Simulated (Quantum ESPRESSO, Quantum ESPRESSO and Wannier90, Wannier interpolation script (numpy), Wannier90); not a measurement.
## AlFe3: Hall response at cheaper and tighter settings

Cheaper and tighter settings are run for AlFe3. Which results move, and what do they cost?

Program: Quantum ESPRESSO and Wannier90. Level of theory: PBE, plane waves, spinors with spin–orbit coupling; Wannier interpolation. Results are calculated unless marked as measured.

**1. Set-up**

Symmetry: Fm-3m, No. 225, cubic system. Conventional cell: a = 5.774 Å, b = 5.774 Å, c = 5.774 Å, α = 90.00°, β = 90.00°, γ = 90.00°. Nearest to Al lie 8 Fe at 2.50 Å. Nearest to Fe lie 8 Fe at 2.50 Å. Fe has 4 Al at 2.50 Å and 4 Fe at 2.50 Å nearest. Farther neighbours are not listed.

Coordinates:

```cif
data_structure
_symmetry_space_group_name_H-M 'P 1'
_symmetry_Int_Tables_number 1
_cell_length_a 4.0830
_cell_length_b 4.0830
_cell_length_c 4.0830
_cell_angle_alpha 60.000
_cell_angle_beta 60.000
_cell_angle_gamma 60.000
_cell_volume 48.13
loop_
_atom_site_label
_atom_site_type_symbol
_atom_site_fract_x
_atom_site_fract_y
_atom_site_fract_z
_atom_site_occupancy
Al1 Al 0.00000 0.00000 0.00000 1
Fe2 Fe 0.50000 0.50000 0.50000 1
Fe3 Fe 0.25000 0.25000 0.25000 1
Fe4 Fe 0.75000 0.75000 0.75000 1
```

The cell is taken from the Materials Project. The cell comes from a database of computed structures and need not be a phase that has been made.

**2. SCF on spinors, Quantum ESPRESSO**

Without spin–orbit coupling the anomalous Hall conductivity of a collinear magnet vanishes, so the run uses two-component states. It also sets the energy scale for the windows of the Wannier step. With the coupling on, the direction of the moments lowers the symmetry and decides which components may be finite.

Starting order: parallel moments, majority spin along (0.00, 0.00, 1.00).

scf.in

```
&control
  calculation = 'scf', prefix = 'w', outdir = './tmp', pseudo_dir = './pseudo'
/
&system
  ibrav = 0, nat = 4, ntyp = 2
  ecutwfc = 68
  occupations = 'smearing', smearing = 'fd', degauss = 0.003675
  nbnd = 89
  noncolin = .true., lspinorb = .true.
  starting_magnetization(2) = 0.262, angle1(2) = 0.0000, angle2(2) = 0.0000
/
&electrons
  conv_thr = 1e-09, mixing_beta = 0.4, mixing_mode = 'plain', electron_maxstep = 100
/
CELL_PARAMETERS angstrom
 0.00000000 2.88714215 2.88714215
 2.88714215 0.00000000 2.88714215
 2.88714215 2.88714215 0.00000000
ATOMIC_SPECIES
 Al 1.0 Al.upf
 Fe 1.0 Fe.upf
ATOMIC_POSITIONS crystal
 Al 0.00000000 0.00000000 0.00000000
 Fe 0.50000000 0.50000000 0.50000000
 Fe 0.25000000 0.25000000 0.25000000
 Fe 0.75000000 0.75000000 0.75000000
K_POINTS automatic
 5 5 5 0 0 0
```

Launch:

```console
OMP_NUM_THREADS=1 mpirun -n 4 pw.x -nk 4 -in scf.in > scf.out
```

The log of the run:

```text
[excerpt: banner, timings and solver notes left out]
Program PWSCF v.7.5 starts
     bravais-lattice index     =            0
     lattice parameter (alat)  =       7.7158  a.u.
     unit-cell volume          =     324.8113 (a.u.)^3
     number of atoms/cell      =            4
     number of atomic types    =            2
     number of electrons       =        51.00
     number of Kohn-Sham states=           89
[...]
Called by *egterg:
     Called by h_psi:
                                        0.00s GPU  (     271 calls)
     General routines
     Parallel routines
=------------------------------------------------------------------------------=
   JOB DONE.
=------------------------------------------------------------------------------=
=------------------------------------------------------------------------------=
   JOB DONE.
=------------------------------------------------------------------------------=
[key lines of the parts left out:]
total magnetization       =    -0.00    -0.00     6.25 Bohr mag/cell
!    total energy              =    -756.52644180 Ry
the Fermi energy is    15.8198 ev
convergence has been achieved in  15 iterations
```

Elapsed: 96 s, on 4 MPI ranks of Arm Neoverse V2, shared host.

Read from the output:

* Fermi energy: 15.82 eV
* magnetization: 0, 0, 6.25 μB
* absolute magnetization: 7.04 μB

The run ends ferromagnetic, in the typed pattern.

**3. Non-self-consistent run**

This interface needs every point of a uniform mesh, without symmetry, and many empty states for the outer window.

nscf.in

```
&control
  calculation = 'nscf', prefix = 'w', outdir = './tmp', pseudo_dir = './pseudo', verbosity = 'low'
/
&system
  ibrav = 0, nat = 4, ntyp = 2
  ecutwfc = 68
  occupations = 'smearing', smearing = 'fd', degauss = 0.003675
  nbnd = 150
  noncolin = .true., lspinorb = .true.
  starting_magnetization(2) = 0.262, angle1(2) = 0.0000, angle2(2) = 0.0000
  nosym = .true., noinv = .true.
/
&electrons
  conv_thr = 1e-09, mixing_beta = 0.4, mixing_mode = 'plain', electron_maxstep = 100, diago_full_acc = .true.
/
CELL_PARAMETERS angstrom
 0.00000000 2.88714215 2.88714215
 2.88714215 0.00000000 2.88714215
 2.88714215 2.88714215 0.00000000
ATOMIC_SPECIES
 Al 1.0 Al.upf
 Fe 1.0 Fe.upf
ATOMIC_POSITIONS crystal
 Al 0.00000000 0.00000000 0.00000000
 Fe 0.50000000 0.50000000 0.50000000
 Fe 0.25000000 0.25000000 0.25000000
 Fe 0.75000000 0.75000000 0.75000000
K_POINTS crystal
64
 0.0000000000 0.0000000000 0.0000000000 0.01562500
 0.0000000000 0.0000000000 0.2500000000 0.01562500
 0.0000000000 0.0000000000 0.5000000000 0.01562500
 ... (the rest of the uniform mesh)
```

Launch:

```console
OMP_NUM_THREADS=1 mpirun -n 4 pw.x -nk 4 -in nscf.in > nscf.out
```

The log of the run:

```text
[excerpt: banner, timings and solver notes left out]
[banner, memory and clock lines left out]
     bravais-lattice index     =            0
     lattice parameter (alat)  =       7.7158  a.u.
     unit-cell volume          =     324.8113 (a.u.)^3
     number of atoms/cell      =            4
     number of atomic types    =            2
     number of electrons       =        51.00
     number of Kohn-Sham states=          150
     kinetic-energy cutoff     =      68.0000  Ry
     charge density cutoff     =     272.0000  Ry
[...]
48.5576  48.8480  49.2869  49.3098  49.4845  49.5045  50.5889  51.0857
    51.3520  51.3706  51.6034  51.6207  52.2156  52.4079  54.2114  54.2550
    54.6394  54.7002  54.7437  54.9370  55.8375  55.8534  55.9680  55.9839
    56.4146  56.7040  59.2887  59.3227  59.6381  59.6672  59.9272  60.1143
    60.1302  60.1305  60.4645  60.5507  60.5541  60.8412
     the Fermi energy is    15.7578 ev
     (compare with:    15.8198 eV, computed in scf)
     XML data file, pseudopotentials, collected wavefunctions
                                        0.00s GPU  (     588 calls)
                                        0.00s GPU  (     588 calls)
```

Wall time 5.1 min (4 MPI ranks); 20 min of CPU time.

**4. The interface to Wannier90**

Overlaps between neighbouring points give spreads and the position operator; the spin matrices serve the spin current.

pw2wan.in

```
&inputpp
  outdir = './tmp', prefix = 'w', seedname = 'w'
  write_mmn = .true., write_amn = .true., write_spn = .true., spn_formatted = .true.
/
```

Launch:

```console
OMP_NUM_THREADS=1 mpirun -n 4 pw2wannier90.x -in pw2wan.in > pw2wannier90.out
```

The log of the run:

```text
[excerpt: banner, timings and solver notes left out]
[banner, memory and clock lines left out]
     Reading nscf_save data
     ./tmp/w.save/
     IMPORTANT: XC functional enforced from input :
     Exchange-correlation= PBE
                           (   1   4   3   4   0   0   0)
     Any further DFT definition will be discarded
     Please, verify this is what you really want
     Reading collected, re-writing distributed wavefunctions
      Spin CASE ( non-collinear )
  Wannier mode is: standalone
  -----------------
  *** Reading nnkp
  -----------------
[...]
0.000000    0.000000    0.000000  1  1  1    1.000000
[... cut ...]
  *** Compute  A projections
  Number of local k points =       64
  AMN calculated
  ---------------
  *** Compute  M
  ---------------
  Number of local k points =       64
  MMN calculated
  ------------------
  *** Compute  Spin
  ------------------
  Number of local k points =       64
  SPIN calculated
  *** Orbital terms are not computed
  *** SHC terms are not computed
  ----------------
  *** Write bands
  ----------------
  *** Plot info is not printed
  *** Parity info is not printed
  ------------
  *** Stop pp
  ------------
     Internal routines:
     Internal routines:
```

Elapsed: 59 s, on 4 MPI ranks.

**5. Wannier90**

Wannier90 first disentangles the subspace, then fixes the gauge.

w.win

```
num_wann = 62
num_bands = 126
exclude_bands = 1-24
dis_win_max = 59.11
dis_froz_max = 17.82
dis_num_iter = 200
dis_conv_tol = 1e-7
dis_mix_ratio = 0.8
num_iter = 200
conv_tol = 1e-6
conv_window = 4
num_print_cycles = 50
guiding_centres = true
spinors = true
spn_formatted = true
write_u_matrices = true
begin projections
f=0.000000,0.000000,0.000000:s;p
f=0.500000,0.500000,0.500000:s;p;d
f=0.250000,0.250000,0.250000:s;p;d
f=0.750000,0.750000,0.750000:s;p;d
end projections
begin unit_cell_cart
ang
 0.00000000 2.88714215 2.88714215
 2.88714215 0.00000000 2.88714215
 2.88714215 2.88714215 0.00000000
end unit_cell_cart
begin atoms_frac
Al 0.00000000 0.00000000 0.00000000
Fe 0.50000000 0.50000000 0.50000000
Fe 0.25000000 0.25000000 0.25000000
Fe 0.75000000 0.75000000 0.75000000
end atoms_frac
mp_grid = 4 4 4
begin kpoints
 0.0000000000 0.0000000000 0.0000000000
 0.0000000000 0.0000000000 0.2500000000
 0.0000000000 0.0000000000 0.5000000000
 ... (the rest of the uniform mesh)
end kpoints
```

Launch:

```console
OMP_NUM_THREADS=1 mpirun -n 4 wannier90.x w > wannier90.out
```

The log of the run:

```text
[excerpt: banners, tables of k-points and intermediate centres left out]
                                    SYSTEM
                                    ------
                              Lattice Vectors (Ang)
                    a_1     0.000000   2.887142   2.887142
                    a_2     2.887142   0.000000   2.887142
                    a_3     2.887142   2.887142   0.000000
                   Unit Cell Volume:      48.13207  (Ang^3)
                        Reciprocal-Space Vectors (Ang^-1)
                    b_1    -1.088132   1.088132   1.088132
[...]
 All done: wannier90 exiting
```

Wannier90's subspace iteration was stopped at its cap, which is common practice; the check of the interpolation is the first test of the model.

Read from the output:

```yaml
gauge_invariant_spread: 38.52 Å²
diagonal_spread: 7.24e-4 Å²
off_diagonal_spread: 9.236 Å²
total_spread: 47.76 Å²
```

Interpolated by postw90 (geninterp) along a path through the zone, the model misses the run's bands near the Fermi energy by 7.7 meV r.m.s. (42 meV at most).

**6. Berry-phase sums**

The Berry curvature peaks sharply where spin–orbit coupling splits states near the Fermi energy, so the sum is repeated on finer meshes, and a temperature smooths the occupation step.

A script takes Wannier90's subspace and gauge as they are, with no iterations of its own, and reads the exact spin matrices. Pairs of states closer than 0.02 eV are damped in the spin and orbital sums (the key broadening serves the optics alone). Meshes are rounded to multiples of the Wannier mesh, and the results are averaged over the point group, which imposes its zeros and equalities. Vectors are given as (σ_yz, σ_zx, σ_xy). The axis is that of the majority spin, which the programs print as a positive magnetization (up less down electrons); the magnetic moment of electrons points against their spin, so papers that count along it give the other sign.

berry.in

```
seed = w
model = wannier90
reduce_mesh = true
fermi_energy = 15.81980
temperature = 300
threads = 4
electrons = 27
moments = 0.000 0.000 -0.100  0.000 0.000 2.453  -0.000 -0.000 2.076  -0.000 -0.000 2.076
meshes = 20 20 20  40 40 40  64 64 64
outer_window = 6.01 59.11
frozen_window = 6.01 17.82
broadening = 0.05
plane = -0.5 -0.0 -0.5  1 0 0  0 0 1
plane_points = 61
node_window = 0.2
node_mesh = 10
```

Launch:

```console
python berry.py berry.in
```

The log of the run:

```text
Wannier interpolation of Berry-phase quantities

 bands 126, functions 62, k-points 64 (4 4 4), neighbours 8
 states in the outer window: 113 to 124; frozen: 32 to 38
 subspace: Omega_I = 38.5186 A^2 [...]; least singular value of the projections 2.64e-01; [...]; share on the trial orbitals 0.9761
 total spread 47.7553 A^2
   n      centre (A)                     spread (A^2)
   1    0.3491   -0.2662   -0.2497     1.0046
   2    0.2852   -0.2823   -0.3105     1.0057
   3    0.0512   -0.0808    0.4958     1.0033
   4    0.1143   -0.1151    0.4805     1.0052
   5   -0.4586   -0.1486   -0.1501     1.0039
   6   -0.4896   -0.0982   -0.0881     1.0052
[...]
sums are averaged over 16 operations of the point group (8 with time reversal)
 Fermi level of the model for 27 electrons at 300 K: 15.7998 eV (-20 meV from the typed one)
 model ready after 15 s

 anomalous Hall conductivity at the Fermi level (S/cm)
   mesh            T = 0: yz          zx          xy    |  T: yz          zx          xy       seconds   points summed
   20   20   20          0.0         0.0      -694.3  |         0.0         0.0      -599.3      21.2      8000
   40   40   40          0.0         0.0     -1168.0  |         0.0         0.0      -554.4      17.5      6528
   64   64   64          0.0         0.0      -586.4  |         0.0         0.0      -561.3      59.6     22336
 mesh 20 20 20: spin Hall z:xy x:yz y:zx    -158.2      64.1     106.6; orbital    1776.4    1797.0    1779.8; Nernst   0.000   0.000  -4.072
 mesh 40 40 40: spin Hall z:xy x:yz y:zx    -169.5      50.3      92.7; orbital    1766.1    1801.0    1773.3; Nernst   0.000   0.000  -3.314
 mesh 64 64 64: spin Hall z:xy x:yz y:zx    -168.5      56.4     101.1; orbital    1771.8    1805.9    1780.4; Nernst   0.000   0.000  -3.573
 largest part removed by the averaging on the shifted mesh 20 20 20 (noise of model and mesh): ahc 46, shc 26, ohc 21

 at the Fermi level, T = 300 K: states below 27.000, density of states 4.013 /eV a cell
 anomalous Nernst conductivity yz zx xy (A/(m K)):     0.000     0.000    -3.573
 plasma energies xx yy zz (eV):    4.501    4.501    4.501
 spin moment of the model (muB):    0.000    0.000    6.346
 orbital moment about the atoms (muB):   0.0000   0.0000   0.2337
 spin Hall conductivity ((hbar/e) S/cm); rows current, columns field
   x         0.0        0.0        0.0
             0.0        0.0       56.4
             0.0     -101.1        0.0
   y         0.0        0.0      -56.4
             0.0        0.0        0.0
           101.1        0.0        0.0
   z         0.0     -168.5        0.0
           168.5        0.0        0.0
             0.0        0.0        0.0
 orbital (atom-centred) Hall conductivity ((hbar/e) S/cm); rows current, columns field
   x         0.0        0.0        0.0
             0.0        0.0     1805.9
             0.0    -1780.4        0.0
   y         0.0        0.0    -1805.9
             0.0        0.0        0.0
          1780.4        0.0        0.0
   z         0.0     1771.8        0.0
         -1771.8        0.0        0.0
             0.0        0.0        0.0
[...]
curvature map on 61 x 61 points: largest |Omega| x y z (A^2)     1506.2      467.5     3009.2

 touching points of neighbouring bands within 0.2 eV: 40 found (26 s; the search isn't exhaustive)
    k (fractional)              lower band  E-EF (eV)  Chern number
  -0.2971  -0.0047  -0.3033       26       0.168 line or unresolved
   0.3150   0.0077   0.3234       26       0.123 line or unresolved
  -0.4181   0.1774   0.0027       27      -0.161 line or unresolved
   0.1436   0.4374   0.0005       26      -0.091 line or unresolved
   0.0213   0.3853   0.4115       26       0.008 line or unresolved
  -0.3474   0.0107  -0.3410       26       0.055 line or unresolved
   0.4353   0.1399  -0.0023       26      -0.089 line or unresolved
  -0.1739   0.4219   0.0001       27      -0.161 line or unresolved
   0.1722  -0.4232  -0.0001       27      -0.160 line or unresolved
   0.0124  -0.3851  -0.3621       26       0.017 line or unresolved
  -0.2685   0.3320   0.0051       26      -0.198 line or unresolved
   0.0081   0.4239   0.4173       28       0.018 line or unresolved
   0.4229  -0.1720  -0.0020       27      -0.159 line or unresolved
   0.3269  -0.2719  -0.0056       26      -0.198 line or unresolved
  -0.4223  -0.4229  -0.0006       27      -0.046 line or unresolved
   0.4140   0.4141  -0.0007       28       0.037 line or unresolved
   0.3132  -0.2907   0.0119       26      -0.199 line or unresolved
   0.4154  -0.0005   0.4060       28       0.070 line or unresolved
  -0.2914   0.3125   0.0095       26      -0.199 line or unresolved
   0.4452   0.4444   0.2528       27      -0.061 line or unresolved
   0.2892  -0.3887   0.3225       27      -0.186 line or unresolved
  -0.0006   0.0021   0.3589       28       0.192       -1
  -0.3580  -0.3583  -0.3592       28       0.189       -1
   0.4944   0.2433  -0.2648       29      -0.091 line or unresolved
   0.2375  -0.4966  -0.2582       29      -0.093 line or unresolved
  -0.3893   0.2889   0.3231       27      -0.185 line or unresolved
  -0.1924  -0.1912   0.2530       27      -0.061 line or unresolved
   0.3571   0.3593   0.3575       28       0.193       +1
   0.4890  -0.2538   0.2371       29      -0.087 line or unresolved
  -0.2398   0.4948   0.2546       29      -0.092 line or unresolved
  -0.4606  -0.4587  -0.0090       29       0.041 line or unresolved
  -0.3576   0.0008   0.0022       28       0.183       -1
   0.0300  -0.4492   0.1058       28      -0.074 line or unresolved
   0.4848   0.4211  -0.0617       29      -0.020 line or unresolved
  -0.3799   0.1200   0.4986       28      -0.163 line or unresolved
   0.4430   0.4424  -0.4374       27      -0.121       -1
   0.1204  -0.3883   0.4925       28      -0.161 line or unresolved
   0.4235   0.4849  -0.0610       29      -0.017 line or unresolved
   0.4135   0.4137   0.0002       27       0.037 line or unresolved
  -0.1529  -0.1487   0.4098       27      -0.150 line or unresolved

 done after 157 s
```

Run time: 2.6 min. Hardware: 4 threads; peak memory 0.97 GiB.

The model follows the run's bands within 1.5 eV of the Fermi energy to 7.7 meV r.m.s. and 42 meV at worst, inside the 50 and 400 meV that were set as limits.

On the meshes from coarse to fine the Hall conductivity along the spin axis at 300 K reads -599, -554 and -561 S/cm. The last step changes it by about 1 %, so at the Fermi energy the sum has settled for this model.

On the meshes from coarse to fine the spin Hall component z:xy at 300 K reads -158, -170 and -168 (hbar/e) S/cm. The last step changes it by under 1 %, so at the Fermi energy the sum has settled for this model.

T = 300 K, mesh [64, 64, 64]. The anomalous Hall conductivity, xy by shift of the Fermi energy, zero at the neutral filling:

```csv
shift of the Fermi energy (eV),"anomalous Hall conductivity, xy (S/cm)"
-1.50,-330
-1.40,-168
-1.30,393
-1.20,-128
-1.10,-378
-1.00,-61.2
-0.90,-114
-0.80,-702
-0.65,-976
-0.55,-1478
-0.45,-1066
-0.35,-800
-0.25,-395
-0.15,-740
-0.05,-822
0.00,-561
0.05,-334
0.15,-137
0.25,-41.1
0.35,-167
0.45,-146
0.55,-171
0.65,-135
0.80,-97
0.90,-89.8
1.00,-196
1.10,-170
1.20,-366
1.30,-533
1.40,-269
1.50,-248
```

T = 300 K, mesh [64, 64, 64]. The spin Hall conductivity, z:xy by shift of the Fermi energy, zero at the neutral filling:

shift of the Fermi energy (eV), spin Hall conductivity, z:xy ((hbar/e) S/cm) and a bar from the least value:
```
    -1.50          1 ############
    -1.40        -12 ############
    -1.30        -90 #########
    -1.20       -126 #######
    -1.10         58 ###############
    -1.00         -1 ############
    -0.90        -34 ###########
    -0.80         62 ###############
    -0.65        254 #######################
    -0.55        407 ##############################
    -0.45        -16 ############
    -0.35       -181 #####
    -0.25        -52 ##########
    -0.15       -270 #
    -0.05       -288 
     0.00       -168 #####
     0.05        -86 #########
     0.15        -12 ############
     0.25          7 #############
     0.35         23 #############
     0.45         14 #############
     0.55         12 #############
     0.65         43 ##############
     0.80         65 ###############
     0.90         42 ##############
     1.00         62 ###############
     1.10         71 ###############
     1.20        100 #################
     1.30        132 ##################
     1.40        256 #######################
     1.50        246 #######################
```

[end of part 1 of 3]

[Logs and program files are shortened in this print: banners, set-up blocks, solver, clock and traceback lines can be left out without a mark of their own.]

[Logs are printed without paths, hosts, clocks, repeated set-up lines and the standing remarks that a program may print on its own settings, such as how far it seeks lower states.]

[Hosts, paths, dates, database ids (printed as entryN), source tags and the programs' standing remarks are cut or masked in the printed files.]

[Where a cell is said to come from a database of computed structures, the database is the Materials Project.]

[Lattice constants of own cells that a recipe calls measured were typed without a cited source.]
